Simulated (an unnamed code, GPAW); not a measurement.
# Accuracy in the optics of InS3I (model structure)

Settings are changed, step by step, from a base run on InS3I (model structure). The cell was made here by substitution or stacking, whether or not such a phase is known. It was built so: All O replaced by S and Tl replaced by In in the R3m structure of TlIO3. The cell is first relaxed with the unnamed code.

Calculated with GPAW 26.7.0; DFT, revPBE, plane-wave PAW (GPAW data sets), scalar-relativistic, RPA, optical limit.

Most raw output is cut from this account.

**1. The structure**

The structure is trigonal, space group R3m (No. 160). The conventional cell has a = 7.643 Å, b = 7.643 Å, c = 9.662 Å, α = 90.00°, β = 90.00°, γ = 120.00°. Nearest to I lie 3 S at 2.21 Å. In has 3 S at 3.57 Å nearest. Nearest to S lie 1 I at 2.21 Å. All O replaced by S and Tl replaced by In in the R3m structure of TlIO3. Farther neighbours and most contacts between anions are not listed.

Coordinates:

```cif
data_structure
_symmetry_space_group_name_H-M 'P 1'
_symmetry_Int_Tables_number 1
_cell_length_a 5.4630
_cell_length_b 5.4630
_cell_length_c 5.4630
_cell_angle_alpha 88.777
_cell_angle_beta 88.777
_cell_angle_gamma 88.777
_cell_volume 162.93
loop_
_atom_site_label
_atom_site_type_symbol
_atom_site_fract_x
_atom_site_fract_y
_atom_site_fract_z
_atom_site_occupancy
I1 I 0.50187 0.50187 0.50187 1
In2 In 0.00875 0.00875 0.00875 1
S3 S 0.46190 0.46190 0.90329 1
S4 S 0.46190 0.90329 0.46190 1
S5 S 0.90329 0.46190 0.46190 1
```

**2. Relaxation**

The structure was built or cut out here, so it is relaxed before any spectrum is computed.

This step: DFT, revPBE, plane-wave PAW, default files, scalar-relativistic, relaxation (unnamed code).

Input file input.yaml:

```yaml
crystal:
  lattice:
    - [3.82147996, 2.20633249, 3.22067733]
    - [-3.82147996, 2.20633249, 3.22067733]
    - [0.0, -4.41266497, 3.22067733]
  atoms:
    - { symbol: I, position: [0.50186733, 0.50186733, 0.50186733] }
    - { symbol: In, position: [0.00875085, 0.00875085, 0.00875085] }
    - { symbol: S, position: [0.46189709, 0.46189709, 0.90328765] }
    - { symbol: S, position: [0.46189709, 0.90328765, 0.46189709] }
    - { symbol: S, position: [0.90328765, 0.46189709, 0.46189709] }
kpoints:
  mp_grid: { grid: [4, 4, 4] }
scf:
  occupations: { method: fermi_dirac, width: 0.05 }
hamiltonian:
  xc: revpbe
output:
  forces: true
  stress: true
  write_density: true
  write_potential: true
  elf: true
  volumetric_format: npy
relax:
  f_tol: 0.02
  max_steps: 50
  cell: {}
```

Launch:

```console
$ dft run input.yaml --threads 1 --pin off --max-ram 4096MiB --backend cpu --events-out ev --progress --plain --runs-dir out
```

It took 82 s on 1 thread of Arm Neoverse V2, shared host; peak memory 0.41 GiB.

Relaxation path:

| step | energy less that of the first step (eV) | largest force component (eV/Å) | pressure (GPa) | volume (Å³) |
| --- | --- | --- | --- | --- |
| 1 | 0.0000 | 2.5092 | 5.73 | 162.93 |
| 2 | -0.6699 | 0.1681 | 0.09 | 168.99 |
| 3 | -0.7668 | 0.1849 | -0.06 | 171.14 |
| 4 | -0.8754 | 0.0984 | 0.26 | 169.80 |
| 5 | -0.9274 | 0.0871 | 0.48 | 171.36 |
| 6 | -0.9413 | 0.0658 | 0.01 | 176.34 |
| 7 | -0.9422 | 0.0118 | 0.00 | 176.25 |
| 8* | -0.9553 | 0.0124 | 0.15 | 176.25 |
| 9 | -0.9623 | 0.0334 | 0.11 | 179.21 |
| 10 | -0.9669 | 0.0042 | 0.05 | 184.83 |
| 11 | -0.9672 | 0.0374 | -0.04 | 187.33 |
| 12 | -0.9674 | 0.0027 | 0.01 | 189.16 |
| 13* | -0.9683 | 0.0026 | 0.01 | 189.16 |

Relaxation steps marked * repeat the geometry before them on a plane-wave basis chosen anew for their cell, so energy and pressure can jump there.

The run keeps the 6 symmetry operations that it works with, so distortions that break them were not tested.

| cell as run | before | after | change |
| --- | --- | --- | --- |
| a (Å) | 5.463 | 5.868 | +7.4 % |
| b (Å) | 5.463 | 5.868 | +7.4 % |
| c (Å) | 5.463 | 5.868 | +7.4 % |
| α (°) | 88.78 | 77.31 | -12.9 % |
| β (°) | 88.78 | 77.31 | -12.9 % |
| γ (°) | 88.78 | 77.31 | -12.9 % |
| volume (Å³/atom) | 32.59 | 37.83 | +16.1 % |

The atoms that moved most (Å, as changes of fractional coordinates times the final cell):

| atom | dx | dy | dz | length |
| --- | --- | --- | --- | --- |
| In2 | 0.000 | 0.000 | 0.628 | 0.628 |
| S4 | -0.283 | 0.163 | -0.271 | 0.424 |
| S5 | 0.283 | 0.163 | -0.271 | 0.424 |
| S3 | 0.000 | -0.327 | -0.271 | 0.424 |
| I1 | 0.000 | 0.000 | 0.185 | 0.185 |

The relaxed structure:

```
I In S
1.0
     3.66522    2.11611    4.06470
    -3.66522    2.11611    4.06470
     0.00000   -4.23223    4.06470
I In S
1 1 3
Cartesian
  0.0000 0.0000 6.3051
  0.0000 0.0000 0.7344
  0.0000 -2.1947 7.1555
  -1.9007 1.0974 7.1555
  1.9007 1.0974 7.1555
```

The relaxation ends with a largest force component of 0.0026 eV/Å and a pressure of 0.01 GPa.

**3. Ground state**

The self-consistent density comes first; it also tells whether there is a gap, which decides the occupations and the need for a Drude term.

This step: DFT, revPBE, plane-wave PAW (GPAW data sets), scalar-relativistic, ground state (GPAW 26.7.0).

Input file gs.py:

```python
from ase import Atoms
from ase.dft.bandgap import bandgap
from gpaw import GPAW, PW, FermiDirac

atoms = Atoms(['I', 'In', 'S', 'S', 'S'],
              cell=[[3.66521789, 2.11611454, 4.06470124],
                    [-3.66521789, 2.11611454, 4.06470124],
                    [0.00000000, -4.23222907, 4.06470124]],
              scaled_positions=[[0.51706163, 0.51706163, 0.51706163],
                                [0.06022849, 0.06022849, 0.06022849],
                                [0.41394422, 0.41394422, 0.93252146],
                                [0.41394422, 0.93252146, 0.41394422],
                                [0.93252146, 0.41394422, 0.41394422]],
              pbc=[True, True, True])
atoms.calc = GPAW(mode=PW(400), xc='revPBE', kpts={'size': (4, 4, 4), 'gamma': True},
                  occupations=FermiDirac(0.05), maxiter=150, txt='gs.txt')
print('energy (eV)', atoms.get_potential_energy())
print('Fermi level (eV)', atoms.calc.get_fermi_level())
print('valence electrons', atoms.calc.get_number_of_electrons())
print('gap (eV)', bandgap(atoms.calc, output=None)[0])
print('direct gap (eV)', bandgap(atoms.calc, direct=True, output=None)[0])
atoms.calc.write('gs.gpw')
```

Launch:

```console
$ OMP_NUM_THREADS=1 python gs.py
```

Read-outs, printed or worked out from the files:

| Property | Result |
| --- | --- |
| energy | -12.70 eV |
| Fermi energy | 1.599 eV |
| gap on the k-mesh | 0.7055 eV |
| direct gap on the mesh | 0.7325 eV |
| electrons | 38 |

There is a gap, 0.71 eV on this mesh (points off the mesh can give less), so no carriers' term is needed.

**4. Bands for the response**

At the fixed density, many empty bands are solved on the mesh of the response, since the spectrum sums over them.

This step: DFT, revPBE, plane-wave PAW (GPAW data sets), scalar-relativistic, bands at fixed density (GPAW 26.7.0).

Input file nscf.py:

```python
from ase.dft.bandgap import bandgap
from gpaw import GPAW, FermiDirac

calc = GPAW('gs.gpw').fixed_density(kpts={'size': (6, 6, 6), 'gamma': True}, nbands=54, convergence={'bands': 48},
                                    occupations=FermiDirac(0.001), txt='nscf.txt')
print('gap (eV)', bandgap(calc, output=None)[0])
print('direct gap (eV)', bandgap(calc, direct=True, output=None)[0])
calc.write('full.gpw', mode='all')
```

Launch:

```console
$ OMP_NUM_THREADS=1 python nscf.py
```

**5. Dielectric function, RPA**

Transitions between filled and empty bands, summed over the zone, give the optical response, so mesh, band count and broadening shape it.

The induced potential is part of this response.

This step: DFT, revPBE, plane-wave PAW (GPAW data sets), scalar-relativistic, RPA, optical limit (GPAW 26.7.0).

Input file df.py:

```python
from gpaw.response.df import DielectricFunction

df = DielectricFunction('full.gpw', frequencies={'type': 'nonlinear', 'domega0': 0.03, 'omega2': 8},
                        ecut=30,
                        eta=0.1,
                        nbands=48,
                        txt='df.txt')
for direction in ['x', 'z']:
    df.get_dielectric_function(xc='RPA', direction=direction, filename=f'df_{direction}.csv')
```

Launch:

```console
$ OMP_NUM_THREADS=1 python df.py
```

This step gave:

- electronic dielectric constant ε∞, mean over x, y and z (by symmetry where fewer were run): 7.060

The Im ε has structure finer than the step of the table below, so its rows give means over 0.25 eV, whole bins alone (the curve runs from 0 to 10.7 eV). Peaks (eV: height): E ∥ x 1.521: 7.25, 4.290: 5.28, 5.816: 3.64, 8.208: 3.26; E ∥ z 1.314: 2.42, 5.416: 6.35, 8.578: 2.59.

Sum at mesh points, not converged in k; values under the direct gap are tails of Lorentzian lines. Im ε against photon energy; means over each step:

| photon energy (eV) | E ∥ x | E ∥ z |
| --- | --- | --- |
| 0.25 | 0.104 | 0.0335 |
| 0.50 | 0.260 | 0.0850 |
| 0.75 | 0.653 | 0.221 |
| 1.00 | 2.69 | 1.02 |
| 1.25 | 5.80 | 2.30 |
| 1.50 | 6.98 | 1.74 |
| 1.75 | 6.68 | 0.877 |
| 2.00 | 6.84 | 0.936 |
| 2.25 | 6.09 | 1.20 |
| 2.50 | 6.01 | 1.38 |
| 2.75 | 5.21 | 1.55 |
| 3.00 | 4.85 | 1.74 |
| 3.25 | 3.91 | 1.36 |
| 3.50 | 3.15 | 1.29 |
| 3.75 | 3.18 | 1.33 |
| 4.00 | 3.92 | 1.62 |
| 4.25 | 5.00 | 1.78 |
| 4.50 | 4.79 | 2.10 |
| 4.75 | 4.23 | 2.30 |
| 5.00 | 3.72 | 3.29 |
| 5.25 | 3.02 | 5.43 |
| 5.50 | 2.58 | 5.58 |
| 5.75 | 3.31 | 3.16 |
| 6.00 | 3.56 | 1.96 |
| 6.25 | 2.64 | 1.23 |
| 6.50 | 1.67 | 0.967 |
| 6.75 | 1.66 | 1.42 |
| 7.00 | 1.82 | 1.19 |
| 7.25 | 2.04 | 1.08 |
| 7.50 | 2.15 | 1.25 |
| 7.75 | 2.12 | 1.28 |
| 8.00 | 2.65 | 1.51 |
| 8.25 | 3.11 | 1.62 |
| 8.50 | 2.68 | 2.30 |
| 8.75 | 2.65 | 2.21 |
| 9.00 | 2.69 | 1.84 |
| 9.25 | 2.19 | 1.70 |
| 9.50 | 2.06 | 1.64 |
| 9.75 | 1.86 | 1.76 |
| 10.00 | 1.80 | 1.60 |
| 10.25 | 1.85 | 1.46 |
| 10.50 | 1.67 | 1.67 |

**6. Fewer bands**

Transitions reach only as high as the empty bands summed, and the bands left out also lower the static response.

df.py: that of step 5 with these lines changed.

```diff
@@ -5,5 +5,5 @@
                         eta=0.1,
-                        nbands=48,
+                        nbands=28,
                         txt='df.txt')
-for direction in ['x', 'z']:
+for direction in ['x']:
     df.get_dielectric_function(xc='RPA', direction=direction, filename=f'df_{direction}.csv')
```

Launch:

```console
$ OMP_NUM_THREADS=1 python df.py
```

This step gave:

```
electronic dielectric constant ε∞ along x : 8.035
```

The runs together. The Im ε by photon energy; read off at these points:

| photon energy (eV) | base run | fewer bands |
| --- | --- | --- |
| 0.000 | 0 | 0 |
| 0.250 | 0.102 | 0.0979 |
| 0.500 | 0.253 | 0.242 |
| 0.750 | 0.606 | 0.579 |
| 1.000 | 2.56 | 2.45 |
| 1.250 | 5.87 | 5.59 |
| 1.500 | 7.18 | 6.78 |
| 1.750 | 6.72 | 6.39 |
| 2.000 | 6.95 | 6.65 |
| 2.250 | 6.04 | 5.84 |
| 2.500 | 6.15 | 5.93 |
| 2.750 | 5.05 | 4.87 |
| 3.000 | 4.84 | 4.73 |
| 3.250 | 3.87 | - |
| 3.500 | 3.14 | - |
| 3.750 | 3.14 | - |
| 4.000 | 3.87 | - |
| 4.250 | 5.13 | - |
| 4.290 | 5.28 | - |
| 4.500 | 4.81 | - |
| 4.750 | 4.16 | - |
| 5.000 | 3.78 | - |
| 5.250 | 3.03 | - |
| 5.500 | 2.54 | - |
| 5.750 | 3.41 | - |
| 5.816 | 3.64 | - |
| 6.000 | 3.61 | - |
| 6.250 | 2.63 | - |
| 6.500 | 1.59 | - |
| 6.750 | 1.65 | - |
| 7.000 | 1.77 | - |
| 7.250 | 2.02 | - |
| 7.500 | 2.17 | - |
| 7.750 | 2.11 | - |
| 8.000 | 2.63 | - |
| 8.208 | 3.26 | - |
| 8.250 | 3.18 | - |
| 8.500 | 2.62 | - |
| 8.750 | 2.62 | - |
| 9.000 | 2.74 | - |
| 9.250 | 2.13 | - |
| 9.500 | 2.07 | - |
| 9.750 | 1.84 | - |
| 10.000 | 1.81 | - |
| 10.250 | 1.88 | - |
| 10.500 | 1.68 | - |

ε∞ along x goes from 8.44 to 8.03.

**7. Long-range kernel, α = 0.5 with scissors of 1 eV**

A model kernel that shifts strength to the edge, as excitons do.

This step: DFT, revPBE, plane-wave PAW (GPAW data sets), scalar-relativistic, linear-response TDDFT with the long-range kernel, α = 0.5, optical limit (GPAW 26.7.0).

Input file df.py:

```python
from gpaw.response.df import DielectricFunction

df = DielectricFunction('full.gpw', frequencies={'type': 'nonlinear', 'domega0': 0.03, 'omega2': 8},
                        ecut=30,
                        eta=0.1,
                        nbands=48,
                        eshift=1,
                        txt='df.txt')
for direction in ['x']:
    df.get_dielectric_function(xc='LR0.5', direction=direction, filename=f'df_{direction}.csv')
```

Launch:

```console
$ OMP_NUM_THREADS=1 python df.py
```

Numbers from this step:

```
electronic dielectric constant ε∞ along x : 7.925
main peak of Im epsilon, first axis       : 2.187 eV
```

The Im ε has structure finer than the step of the table below, so its rows give means over 0.5 eV, whole bins alone (the curve runs from 0 to 10.7 eV). Peaks (eV: height): base run 1.52: 7.25, 4.29: 5.28, 5.82: 3.64, 8.21: 3.26; long-range kernel, α = 0.5 with scissors of 1 eV 2.17: 12.2, 5.27: 5.79, 9.15: 3.31.

The runs together. Im ε against photon energy; means over each step:

| photon energy (eV) | base run | long-range kernel, α = 0.5 with scissors of 1 eV |
| --- | --- | --- |
| 0.5 | 0.284 | 0.0837 |
| 1.0 | 2.90 | 0.225 |
| 1.5 | 6.73 | 0.708 |
| 2.0 | 6.64 | 7.08 |
| 2.5 | 5.84 | 11.0 |
| 3.0 | 4.74 | 8.36 |
| 3.5 | 3.23 | 6.52 |
| 4.0 | 3.98 | 5.00 |
| 4.5 | 4.81 | 3.55 |
| 5.0 | 3.66 | 4.73 |
| 5.5 | 2.75 | 4.96 |
| 6.0 | 3.41 | 3.45 |
| 6.5 | 1.82 | 2.69 |
| 7.0 | 1.83 | 3.20 |
| 7.5 | 2.12 | 1.71 |
| 8.0 | 2.66 | 1.88 |
| 8.5 | 2.75 | 2.20 |
| 9.0 | 2.59 | 2.80 |
| 9.5 | 2.04 | 2.68 |
| 10.0 | 1.82 | 2.46 |

ε∞ along x goes from 8.44 to 7.92. Kernel and scissors change together here, so their effects are mixed.

**8. One more variant**

In this try the input is made faulty on purpose, to show what that does.

This step: DFT, revPBE, plane-wave PAW (GPAW data sets), scalar-relativistic, RPA, optical limit (GPAW 26.7.0).

Input file df.py:

```python
from gpaw.response.df import DielectricFunction

df = DielectricFunction('full.gpw', frequencies={'type': 'nonlinear', 'domega0': 0.03, 'omega2': 8},
                        ecut=30,
                        eta=0.1,
                        nbands=108,
                        txt='df.txt')
for direction in ['x']:
    df.get_dielectric_function(xc='RPA', direction=direction, filename=f'df_{direction}.csv')
```

Launch:

```console
$ OMP_NUM_THREADS=1 python df.py
```

The run ended with an error.

The fault put into the input: more bands than the ground-state file holds.

The cure is to go back to the base run's input.

(Part 1 of 2 ends here.)

[Machine, clock and banner lines and Python warnings are left out of the logs.]

[Logs are printed without paths, hosts, clocks, repeated set-up lines and the standing remarks that a program may print on its own settings, such as how far it seeks lower states.]

[Hosts, paths, dates, database ids (printed as entryN), source tags and the programs' standing remarks are cut or masked in the printed files.]
